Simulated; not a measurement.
# Polarisability and absorbance of two-dimensional CrTe2 (model structure)

Aim: how much light one layer of CrTe2 (model structure) absorbs, and at which energies. The cell was made here by substitution or stacking, whether or not such a phase is known.

Calculated with an electronic-structure code; DFT, PBE, plane-wave PAW, default files, scalar-relativistic, independent-particle optical response without local fields.

## (1) The starting structure

The cell holds 3 atoms: 2 Te and 1 Cr. Its edges and angles: a = 3.830 Å, b = 3.830 Å, c = 29.995 Å, α = 90.0°, β = 90.0°, γ = 120.0°. All Se replaced by Te in a single layer of CrSe2. Vacuum lies along c. The height across the vacuum is the one that the program set for its solve, not the one typed.

## (2) Relaxation

The structure was built or cut out here, so it is relaxed before any spectrum is computed.

This step: DFT, PBE, plane-wave PAW, default files, scalar-relativistic, relaxation.

Contents of input.yaml:

```yaml
crystal:
  lattice:
    - [3.82967354, 0.0, 0.0]
    - [-1.91483677, 3.31659457, 0.0]
    - [0.0, 0.0, 18.85359552]
  atoms:
    - { symbol: Te, position: [0.0, 0.0, 0.5821473] }
    - { symbol: Te, position: [0.66666667, 0.33333333, 0.4178527] }
    - { symbol: Cr, position: [0.33333333, 0.66666667, 0.5], spin: 3.0 }
  periodic: [true, true, false]
magnetization:
  spin_polarized: true
kpoints:
  mp_grid: { grid: [8, 8, 1] }
scf:
  occupations: { method: fermi_dirac, width: 0.05 }
hamiltonian:
  xc: pbe
  pseudopotentials: { kind: paw }
output:
  forces: true
  stress: true
relax:
  f_tol: 0.02
  max_steps: 50
  cell: {}
```

Command:

```console
dft run input.yaml --threads 4 --pin off --max-ram 8192MiB --backend cpu --events-out ev --progress --plain --runs-dir out
```

Numbers of over 12 decimals in the logs are rounded to 6 here.

What it wrote:

```text
Warning: crystal.periodic: the lattice vector that does not repeat stood 0.000° off the slab's normal, 18.854 Å along it as the deck builds it. The run solves the slab on a vector along the normal, 29.995 Å long, with every atom where it was (on the deck's vector they left 15.76 Å outside them, and the widest stretch free of ions among them is 1.55 Å). A fractional position that the run reports is one of the run's ce [...]
crystal.periodic: the lattice vector that does not repeat stood 0.000° off the slab's normal, 18.854 Å along it as the deck builds it. The run solves the slab on a vector along the normal, 29.995 Å long, with every atom where it was (on the deck's vector they left 15.76 Å outside them, and the widest stretch free of ions among them is 1.55 Å). A fractional position that the run reports is one of the run's cell, which [...]
Engine: dft, x86_64-unknown-linux-gnu
Pseudopotentials: kind: paw
Pseudopotential: Te, paw, valence charge 16, recommended cutoff 420 eV (normal), Te.paw
Pseudopotential: Cr, paw, valence charge 14, recommended cutoff 420 eV (normal), Cr.paw
Functional definition: PBE
  parameter kappa = 0.804
  parameter beta = 0.066725
  exchange = pbe_x(kappa = kappa, mu = beta*pi^2/3)
  correlation = pbe_c(beta = beta)
Crystal: 3 atoms, lattice volume = 380.982 Å³
Basis set: ecut = 420 eV, 7445 PW (Γ), exchange–correlation on 54×54×432 points (8 copies of the dense FFT grid, shifted against one another)
Bands: 30, of which v1, the nominal top of the filled ones, is band 23 counted from 1 (22 counted from 0)
Symmetry: 12 space group operations
Space group: P-3m1 (ITA 164), of the structure as read, at distance tolerance 7.2e-5 Å
Magnetic group: BNS 164.85 (UNI 1315), of the structure as read, at distance tolerance 7.2e-5 Å
k-points: 10 of 64
Non-local potential: Te, projectors of the file, l = 0: 2, l = 1: 2, l = 2: 2, l = 3: 2
Non-local potential: Cr, projectors of the file, l = 0: 3, l = 1: 2, l = 2: 3, l = 3: 1
PAW form: soft (Blöchl's): semilocal exchange-correlation on the pseudo side does not see the compensation charge
PAW one-centre angular grid: Te, 590 points (default); XC on 64 Gauss nodes
PAW one-centre angular grid: Cr, 590 points (default); XC on 64 Gauss nodes
Initial density: superposition of atomic densities (neutral atoms: chi_scale 0, normalization atom)
Starting moments: Σ|m| = 3 μB on 1 of 3 sites
Initial wavefunctions: pseudopotential atomic-orbital guess
Functional: x = pbe(κ = 0.804, μ = 0.219515), c = pbe(β = 0.066725)
SCF iter   1: F=—  HF=-17338.689220 eV  |F-HF|=—  |Δ(HF+E_count)|=         —  Δρ=2.01e-2 (↑2.01e-2 ↓1.46e-2)  dr2=4.61e0  dr2_m=1.17e-1  M=2.250 μB ∫|m|=3.058 μB  β_m=0.30  ethr=3.10e-3  ⟨swp⟩=15.8  Hψ=4274  notcnv=0
Mixer restart at iter 1: flushing history
preconditioner: auto → Resta (q_TF=auto, 1.918 Å⁻¹)  ε∞=2.1  [insulator: Δε(μ)=0.170 eV  Ē_g=7.842 eV  σ=0.050 eV  W_gap=0.66  n_scr=36 (ndim 8)  ℏωp=8.1 eV  f_vac=0.754  D(μ)=1.57/eV (n_scr^D=8)  ε∞_Penn≈2.1  vacuum switching on, ρ_ref=4.5e-3 e/Å³]
spin=Collinear: Resta preconditioning applied to the charge; magnetization (m = ρ↑ − ρ↓) channel mixes plain (no charge-response kernel on spin).
SCF iter   2: F=—  HF=-17338.164304 eV  |F-HF|=—  |Δ(HF+E_count)|=   5.25e-1  Δρ=7.30e-3 (↑7.30e-3 ↓5.85e-3)  dr2=4.32e-1  dr2_m=9.26e-2  M=2.400 μB ∫|m|=3.203 μB  β_m=0.30  ethr=3.10e-3  ⟨swp⟩=4.2  Hψ=1605  notcnv=0  defer=37
preconditioner: auto → LDOS  [metal: Δε(μ)=0.030 eV  Ē_g=7.579 eV  σ=0.050 eV  W_gap=0.15  n_scr=36 (ndim 8)  ℏωp=8.1 eV  f_vac=0.755  D(μ)=2.40/eV (n_scr^D=10)]
spin=Collinear: LDOS preconditioning applied to the charge; magnetization (m = ρ↑ − ρ↓) channel mixes plain (no charge-response kernel on spin).
SCF iter   3: F=—  HF=-17338.096424 eV  |F-HF|=—  |Δ(HF+E_count)|=   6.79e-2  Δρ=4.73e-3 (↑4.73e-3 ↓4.61e-3)  dr2=1.59e-1  dr2_m=4.87e-2  M=2.339 μB ∫|m|=3.252 μB  β_m=0.61  ethr=9.39e-4  ⟨swp⟩=2.9  Hψ=934  notcnv=0  defer=37
SCF iter   4: F=—  HF=-17338.080327 eV  |F-HF|=—  |Δ(HF+E_count)|=         —  Δρ=1.46e-3 (↑1.46e-3 ↓1.42e-3)  dr2=5.53e-3  dr2_m=6.62e-3  M=2.283 μB ∫|m|=3.445 μB  β_m=0.61  ethr=3.46e-4  ⟨swp⟩=4.1  Hψ=1309  notcnv=0  defer=37
SCF iter   5: F=—  HF=-17338.081180 eV  |F-HF|=—  |Δ(HF+E_count)|=   8.53e-4  Δρ=9.32e-4 (↑9.32e-4 ↓4.88e-4)  dr2=1.43e-3  dr2_m=1.65e-3  M=2.278 μB ∫|m|=3.475 μB  β_m=0.80  ethr=1.20e-5  ⟨swp⟩=3.3  Hψ=1338  notcnv=0  defer=37
SCF iter   6: F=—  HF=-17338.081099 eV  |F-HF|=—  |Δ(HF+E_count)|=   8.12e-5  Δρ=1.76e-4 (↑1.76e-4 ↓1.05e-4)  dr2=2.67e-4  dr2_m=1.74e-5  M=2.274 μB ∫|m|=3.481 μB  β_m=0.69  ethr=3.11e-6  ⟨swp⟩=3.9  Hψ=1325  notcnv=0  defer=37
SCF iter   7: F=—  HF=-17338.081043 eV  |F-HF|=—  |Δ(HF+E_count)|=   5.58e-5  Δρ=2.51e-5 (↑2.51e-5 ↓1.89e-5)  dr2=5.04e-6  dr2_m=1.13e-6  M=2.274 μB ∫|m|=3.484 μB  β_m=0.74  ethr=5.81e-7  ⟨swp⟩=2.9  Hψ=1108  notcnv=0  defer=37
SCF iter   8: F=—  HF=-17338.081045 eV  |F-HF|=—  |Δ(HF+E_count)|=   2.49e-6  Δρ=8.98e-6 (↑6.43e-6 ↓8.98e-6)  dr2=6.93e-7  dr2_m=1.07e-7  M=2.275 μB ∫|m|=3.484 μB  β_m=0.82  ethr=1.10e-8  ⟨swp⟩=4.5  Hψ=1464  notcnv=0  defer=37
SCF iter   9: F=—  HF=-17338.081046 eV  |F-HF|=—  |Δ(HF+E_count)|=   5.95e-7  Δρ=4.28e-6 (↑4.28e-6 ↓2.59e-6)  dr2=2.14e-8  dr2_m=3.81e-8  M=2.274 μB ∫|m|=3.485 μB  β_m=0.82  ethr=1.51e-9  ⟨swp⟩=3.4  Hψ=1220  notcnv=0  defer=37
SCF iter  10: F=-17338.081046 eV  HF=-17338.081046 eV  |F-HF|=2.68e-9  |Δ(HF+E_count)|=   1.46e-9  Δρ=7.57e-7 (↑7.57e-7 ↓5.61e-7)  dr2=1.08e-8  dr2_m=1.91e-10  M=2.274 μB ∫|m|=3.485 μB  ethr=4.65e-11  ⟨swp⟩=3.5  Hψ=2419  notcnv=0
SCF 1 converged in 10 iterations: F = -17338.081046 eV  dr2 = 1.08e-8
  greatest PAW one-centre occupation: 1.000 electrons in one spin orbital (limit 2), on the Cr atom at site 2 (counted from 0), in its partial waves of l = 0
relax step   1: F+E_penalty+E_count = -17338.08104595 eV  Δ(F+E_penalty+E_count) = +0.000e0 eV  max|allowed force component| = 2.187e-1 eV/Å  Δτ_max = 0.0000 Å  P = -0.741 N/m  Ω = 380.982 Å³  fix = [c, alpha, beta]  reactions: c -0.000 N/m  (10 SCF iters, dr2 threshold 1.00e-7 eV, accepted)
Crystal: 3 atoms, lattice volume = 367.698 Å³
Basis set: ecut = 420 eV, 7217 PW (Γ), exchange–correlation on 54×54×432 points (8 copies of the dense FFT grid, shifted against one another)
Initial density: handed on by an earlier stage of this run
Starting moments: Σ|m| = 3 μB on 1 of 3 sites; this step starts from the density that it was given
Initial wavefunctions: those handed on with the density
[...]
SCF iter   5: F=—  HF=-17338.130272 eV  |F-HF|=—  |Δ(HF+E_count)|=   3.04e-5  Δρ=1.14e-5 (↑1.14e-5 ↓1.04e-5)  dr2=1.14e-6  dr2_m=8.82e-8  M=2.305 μB ∫|m|=3.442 μB  β_m=0.63  ethr=8.17e-9  ⟨swp⟩=3.0  Hψ=1318  notcnv=0
SCF iter   6: F=—  HF=-17338.130274 eV  |F-HF|=—  |Δ(HF+E_count)|=   1.79e-6  Δρ=5.12e-6 (↑3.28e-6 ↓5.12e-6)  dr2=4.73e-8  dr2_m=4.52e-8  M=2.305 μB ∫|m|=3.442 μB  β_m=0.78  ethr=2.48e-9  ⟨swp⟩=2.5  Hψ=1004  notcnv=0
SCF iter   7: F=-17338.130274 eV  HF=-17338.130274 eV  |F-HF|=4.36e-8  |Δ(HF+E_count)|=   4.78e-7  Δρ=1.07e-6 (↑8.82e-7 ↓1.07e-6)  dr2=6.82e-9  dr2_m=8.38e-10  M=2.305 μB ∫|m|=3.442 μB  ethr=1.03e-10  ⟨swp⟩=3.1  Hψ=2258  notcnv=0
SCF 3 converged in 7 iterations: F = -17338.130274 eV  dr2 = 6.82e-9
relax step   3: F+E_penalty+E_count = -17338.13027449 eV  Δ(F+E_penalty+E_count) = -1.761e-2 eV  max|allowed force component| = 9.266e-2 eV/Å  Δτ_max = 0.0082 Å  P = -0.609 N/m  Ω = 361.022 Å³  energy of the carried Pulay correction = +8.495e-4 eV  fix = [c, alpha, beta]  reactions: c -0.000 N/m  (7 SCF iters, dr2 threshold 3.00e-7 eV, accepted)
[...]
relax step   4: F+E_penalty+E_count = -17338.13377321 eV  Δ(F+E_penalty+E_count) = -3.499e-3 eV  max|allowed force component| = 2.485e-3 eV/Å  Δτ_max = 0.0006 Å  P = +0.053 N/m  Ω = 355.411 Å³  energy of the carried Pulay correction = +1.097e-3 eV  fix = [c, alpha, beta]  reactions: c +0.000 N/m  (7 SCF iters, dr2 threshold 3.00e-7 eV, accepted)
[...]
relax step   5: F+E_penalty+E_count = -17338.13377276 eV  Δ(F+E_penalty+E_count) = +4.523e-7 eV  max|allowed force component| = 1.558e-3 eV/Å  Δτ_max = 0.0016 Å  P = -0.001 N/m  Ω = 356.079 Å³  energy of the carried Pulay correction = +1.067e-3 eV  fix = [c, alpha, beta]  reactions: c -0.000 N/m  (7 SCF iters, dr2 threshold 4.09e-9 eV, accepted)
Basis set: ecut = 420 eV, 7001 PW (Γ), exchange–correlation on 50×50×432 points (8 copies of the dense FFT grid, shifted against one another)
Initial wavefunctions: pseudopotential atomic-orbital guess (no wavefunctions were taken with the density)
iter 1 solved again at ethr=2.80e-6 eV; its pass at ethr=3.10e-3 eV (dr2=1.29e-3 eV) is discarded
SCF iter   1: F=—  HF=-17338.132723 eV  |F-HF|=—  |Δ(HF+E_count)|=         —  Δρ=1.87e-5 (↑1.87e-5 ↓1.76e-5)  dr2=1.50e-6  dr2_m=2.24e-7  M=2.303 μB ∫|m|=3.391 μB  β_m=0.65  ethr=2.80e-6  ⟨swp⟩=5.3  Hψ=6154  notcnv=0
eigensolver tolerance schedule: the retry pair's looser diagonalisation over-reported the residual by 858.27 of it (diagonalisation noise at 3.46 of the residual, at the tolerance the schedule requests for it); recorded, not acted on — ethr = c·dr2/N_el stays at c = 1.0e-1
spin=Collinear: LDOS preconditioning applied to the charge; magnetization (m = ρ↑ − ρ↓) channel mixes plain (no charge-response kernel on spin).
SCF iter   2: F=—  HF=-17338.132783 eV  |F-HF|=—  |Δ(HF+E_count)|=   6.01e-5  Δρ=6.80e-6 (↑6.43e-6 ↓6.80e-6)  dr2=3.50e-7  dr2_m=1.49e-8  M=2.303 μB ∫|m|=3.392 μB  β_m=0.54  ethr=3.26e-9  ⟨swp⟩=4.1  Hψ=1571  notcnv=0
SCF iter   3: F=—  HF=-17338.132783 eV  |F-HF|=—  |Δ(HF+E_count)|=   1.72e-7  Δρ=2.93e-6 (↑1.85e-6 ↓2.93e-6)  dr2=3.45e-8  dr2_m=7.26e-9  M=2.303 μB ∫|m|=3.392 μB  β_m=0.64  ethr=7.61e-10  ⟨swp⟩=2.3  Hψ=785  notcnv=0
SCF iter   4: F=—  HF=-17338.132784 eV  |F-HF|=—  |Δ(HF+E_count)|=   1.58e-7  Δρ=1.02e-6 (↑1.02e-6 ↓9.44e-7)  dr2=5.39e-10  dr2_m=2.63e-9  M=2.303 μB ∫|m|=3.392 μB  β_m=0.82  ethr=7.50e-11  ⟨swp⟩=3.4  Hψ=1205  notcnv=0
SCF iter   5: F=—  HF=-17338.132784 eV  |F-HF|=—  |Δ(HF+E_count)|=   3.91e-8  Δρ=1.74e-7 (↑1.74e-7 ↓1.58e-7)  dr2=7.81e-10  dr2_m=2.73e-12  M=2.303 μB ∫|m|=3.392 μB  β_m=0.67  ethr=1.17e-12  ⟨swp⟩=3.6  Hψ=1300  notcnv=0
SCF iter   6: F=—  HF=-17338.132784 eV  |F-HF|=—  |Δ(HF+E_count)|=  7.09e-10  Δρ=4.97e-8 (↑2.84e-8 ↓4.97e-8)  dr2=2.00e-11  dr2_m=8.15e-13  M=2.303 μB ∫|m|=3.392 μB  β_m=0.61  ethr=1.17e-12  ⟨swp⟩=3.8  Hψ=1256  notcnv=0
SCF iter   7: F=—  HF=-17338.132784 eV  |F-HF|=—  |Δ(HF+E_count)|=  1.89e-10  Δρ=2.33e-8 (↑1.66e-8 ↓2.33e-8)  dr2=1.39e-12  dr2_m=1.03e-12  M=2.303 μB ∫|m|=3.392 μB  β_m=0.67  ethr=1.00e-12  ⟨swp⟩=1.6  Hψ=634  notcnv=0
SCF iter   8: F=-17338.132784 eV  HF=-17338.132784 eV  |F-HF|=8.73e-11  |Δ(HF+E_count)|=  2.07e-10  Δρ=1.02e-8 (↑8.37e-9 ↓1.02e-8)  dr2=1.81e-12  dr2_m=3.48e-14  M=2.303 μB ∫|m|=3.392 μB  ethr=1.00e-12  ⟨swp⟩=7.2  Hψ=2918  notcnv=0
SCF 6 converged in 8 iterations: F = -17338.132784 eV  dr2 = 1.81e-12
relax step   6: F+E_penalty+E_count = -17338.13278363 eV  Δ(F+E_penalty+E_count) = +9.891e-4 eV  max|allowed force component| = 1.742e-3 eV/Å  Δτ_max = 0.0000 Å  P = -0.003 N/m  Ω = 356.079 Å³  fix = [c, alpha, beta]  reactions: c -0.000 N/m  stress off target by 2.60e-3 N/m on what of the cell is left free  SCF on the basis re-selected at this cell (its energy is not comparable with the rows above)  (8 SCF iters)
basis re-selected at this cell: Δ(F+E_penalty+E_count) = +9.891e-4 eV, ΔP = -0.001 N/m vs the last step (what re-selecting the basis moved, of the pressure what is left beyond the Pulay correction that the steps carried, after the strain that the cell walked since its last selection, with what the two solves' SCF thresholds leave and, on support functions, any second-order correction that the steps lacked; it is no measure of the basis error at this ecutwfc). The dense FFT grid was sized anew with the basis: this SCF ran on 25×25×216 points, the steps before it on 27×27×216, so part of this shift can come from that change (see relax.cell in the input reference). [rest of the remark cut]
SCF converged after 8 iterations
Magnetization: 2.3028 μB (24.1514 up, 21.8486 down)
Absolute magnetization: 3.3959 μB (∫|ρ↑−ρ↓|, with the PAW one-centre terms)
Spin contamination: 0.2954 ħ² per cell (⟨S²⟩ above its minimum at these occupations)
Per-site moments (μB) at R_I (Å): [(-0.160824, 1.114767), (-0.160824, 1.114767), (2.628656, 1.114767)]
Free energy (F): -17338.132784 eV
Harris-Foulkes:  -17338.132784 eV  (|F-HF|=8.73e-11)
Internal energy: -17338.116473 eV  (E = F + TS)
E sigma→0 (E₀):  -17338.124628 eV
Entropy (-TS):   -0.016310 eV (-5.437 meV/atom)
Fermi energy:    -5.157598 eV
--- Per-component energies (eV) ---
  E_band       = -1429.649329
  E_kinetic    = 702.493307
  E_local      = -97730.759250  (includes V_loc(G=0)·N_el)
  E_nonlocal   = -537.754948
  E_hartree    = 48762.231978
  E_xc         = -386.675117
  E_vxc        = -384.216944  (∫ρ·V_xc dr)
  E_paw        = -10522.900389  (= ΣΔE_a)
  E_vpaw       = -1003.875601  (= ΣTr[D̂ρ^β])
  E_aug_tail   = -0.000018  (compensation charges beyond the density's cutoff)
  E_ewald      = 42375.247966
  E_smearing   = -0.016310  (= −TS)
  E_closure    = -0.000000  (closes the sum)
  Σ components = -17338.132784   (vs F -17338.132784, Δ=0.00e0)
--- Forces (eV/Å), atoms counted from 1 ---
  atom   1  Te     0.00000000     0.00000000     0.00174156
  atom   2  Te     0.00000000    -0.00000000    -0.00174156
  atom   3  Cr     0.00000000     0.00000000     0.00000000
  max |Σ_I F_I| component: 2.89e-19 eV/Å
--- 2D stress c σ (N/m, compression-positive) ---
       -0.002601      -0.000000       0.000000
       -0.000000      -0.002601       0.000000
        0.000000       0.000000      -0.000000
  P = ½ c Tr σ = -0.0026 N/m
--- Relaxed structure (5 steps of the walk, 5 accepted, 1 SCFs on fresh bases) ---
  F+E_penalty+E_count = -17338.13278363 eV   max|allowed force component| = 1.742e-3 eV/Å   (the final SCF, on the basis selected at the relaxed cell)
  cell:  # Å, volume = 356.0795 Å³
    - [3.702398, 0, 0]
    - [-1.851199, 3.206371, 0]
    - [0, 0, 29.995088]
  atoms:
    - { symbol: Te, position: [-2.024072519119328e-18, 0, 0.369404] }
    - { symbol: Te, position: [0.666667, 0.333333, 0.259152] }
    - { symbol: Cr, position: [0.333333, 0.666667, 0.314278] }
```

Wall time 8.2 s (4 threads of AMD EPYC 9R45, shared host); peak memory 0.93 GiB.

With the open boundary the program solves in a cell lengthened to 30.0 Å along the normal; volumes below are of that cell.

Relaxation path:

```csv
step,energy less that of the first step (eV),largest force component (eV/Å),volume (Å³)
1,0.0000,0.2187,380.98
2,-0.0316,0.2522,367.70
3,-0.0492,0.0927,361.02
4,-0.0527,0.0025,355.41
5,-0.0527,0.0016,356.08
6*,-0.0517,0.0017,356.08
```

Relaxation steps marked * repeat the geometry before them on a plane-wave basis chosen anew for their cell, so energy and pressure can jump there.

The run keeps the 12 symmetry operations that it works with, so distortions that break them were not tested.

```csv
cell as run,before,after,change
a (Å),3.830,3.702,-3.3 %
b (Å),3.830,3.702,-3.3 %
```

The atoms that moved most (Å, along periodic axes as changes of fractional coordinates times the final cell, across vacuum about the mean position):

```csv
atom,dx,dy,dz,length
Te2,0.000,0.000,-0.105,0.105
Te1,0.000,0.000,0.105,0.105
```

Final coordinates:

```cif
data_structure
_symmetry_space_group_name_H-M 'P 1'
_symmetry_Int_Tables_number 1
_cell_length_a 3.7024
_cell_length_b 3.7024
_cell_length_c 29.9951
_cell_angle_alpha 90.000
_cell_angle_beta 90.000
_cell_angle_gamma 120.000
_cell_volume 356.08
loop_
_atom_site_label
_atom_site_type_symbol
_atom_site_fract_x
_atom_site_fract_y
_atom_site_fract_z
_atom_site_occupancy
Te1 Te 0.00000 0.00000 0.36940 1
Te2 Te 0.66667 0.33333 0.25915 1
Cr3 Cr 0.33333 0.66667 0.31428 1
```

The relaxation ends with a largest force component of 0.0017 eV/Å.

[end of part 1 of 2]

[Logs are printed without paths, hosts, clocks, repeated set-up lines and the standing remarks that a program may print on its own settings, such as how far it seeks lower states.]

[Hosts, paths, dates, database ids (printed as entryN), source tags and the programs' standing remarks are cut or masked in the printed files.]
